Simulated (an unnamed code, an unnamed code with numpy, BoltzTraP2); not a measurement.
# BaO2: electron mobility, acoustic against temperature, fitted and tested on a withheld row

System: BaO2, 1 Ba and 2 O in the cell, space group I4/mmm. Cell as run: a = 4.242, b = 4.242, c = 4.242 Å, angles 127.8, 127.8, 77.0°, 3 atoms. From the study “BaO2: polar coupling, polarons and model mobilities”.

Method: DFT LDA, scalar-relativistic, plane waves, PAW (unnamed code). Settings shared by all rows: cutoff 420 eV. The relaxation-time mobilities include in-scattering, computed again from the inputs after a first pass without it. The continuum model cannot tell whether a carrier traps itself on a few atoms, as holes do in many halides and oxides. Two models stand side by side: the polaron model dresses the carrier and counts polar modes alone, while the relaxation-time model keeps the bare mass and adds acoustic and impurity scattering, so their mobilities need not agree. Hellwarth's formula also reads low where kT is well under the phonon energy, by about 3kT/2ħω. These are closed-form models on parabolic, isotropic bands, good for trends.

Models at n = N_ionised = 1e16 cm^-3; no intervalley or optical deformation scattering.

Computed values, one withheld:

| temperature (K) | electron mobility, acoustic (cm²/Vs) |
| --- | --- |
| 100 | 33400 |
| 150 | 18200 |
| 200 | 11800 |
| 300 | 6430 |
| 400 | ? |
| 500 | 2990 |
| 700 | 1800 |

Choose a law, fit it, and give the withheld electron mobility, acoustic (temperature = 400 K).

**Law.** Phonon-limited mobilities often follow a power of the temperature over a limited range, a straight line of ln μ against ln T. Only rows from 200 K up are used. In symbols, ln μ = c0 + c1 ln T, with electron mobility, acoustic in cm²/Vs.

**Fit.** Least squares on 4 rows: the means are 5.94195 for ln T and 8.41078 for ln μ; the sums about the means are Sxx = 0.916402 and Sxy = -1.37516. So c1 = Sxy/Sxx = -1.5006 and c0 = 8.41078 − c1 × 5.94195 = 17.327.

| temperature (K) | ln T | ln μ | computed | fit | computed − fit |
| --- | --- | --- | --- | --- | --- |
| 200 | 5.2983 | 9.3759 | 11800 | 11806.1 | -6.1 |
| 300 | 5.7038 | 8.7687 | 6430 | 6424.5 | 5.5 |
| 500 | 6.2146 | 8.0030 | 2990 | 2985.0 | 5.0 |
| 700 | 6.5511 | 7.4955 | 1800 | 1801.6 | -1.6 |

The exponent is c1 = -1.5, so μ goes as T^-1.5 over this range. This recovers the T^(−3/2) law that the deformation-potential formula has built in.

**Prediction.** At temperature = 400 K, ln T = 5.9915, the fit gives ln μ = 8.3362, so the law predicts 4172.0 cm²/Vs. The computed value is 4180 cm²/Vs, 8.0 above the prediction (0.2 % of it). The row lies between fitted rows, so this is an interpolation.

Measured cost of this study's runs, whether or not they are used above (LDA, BaO2, 3 atoms), all on 2 threads of Arm Neoverse V2, shared host:

| program | run | k-mesh | cutoff | dense mesh | runs | wall time |
| --- | --- | --- | --- | --- | --- | --- |
| unnamed code | SCF | 6×6×6 | 420 eV | – | 1 | 1.2 s |
| unnamed code | cell relaxation | 10×10×10 | 420 eV | – | 2 | 16 to 19 s each |
| unnamed code | SCF, dense-mesh levels and bands, from a saved state | 10×10×10 | 420 eV | 16×16×16 | 1 | 6.9 s |
| unnamed code | SCF and states at listed k-points, from a saved state | 10×10×10 | 420 eV | – | 1 | 3.6 s |
| BoltzTraP2 | BoltzTraP2 interpolation and integration | – | – | 16×16×16 | 1 | 5.8 s |
| unnamed code | relaxation of atoms and states at listed k-points | 8×8×8 | 420 eV | – | 6 | 4.3 to 4.8 s each |
| unnamed code | SCF | 8×8×8 | 420 eV | – | 2 | 1.8 to 2.1 s each |
| unnamed code | DFPT phonons | 10×10×10 | 420 eV | – | 1 | 70 s |

[Hosts, paths, dates, database ids (printed as entryN), source tags and the programs' standing remarks are cut or masked in the printed files.]
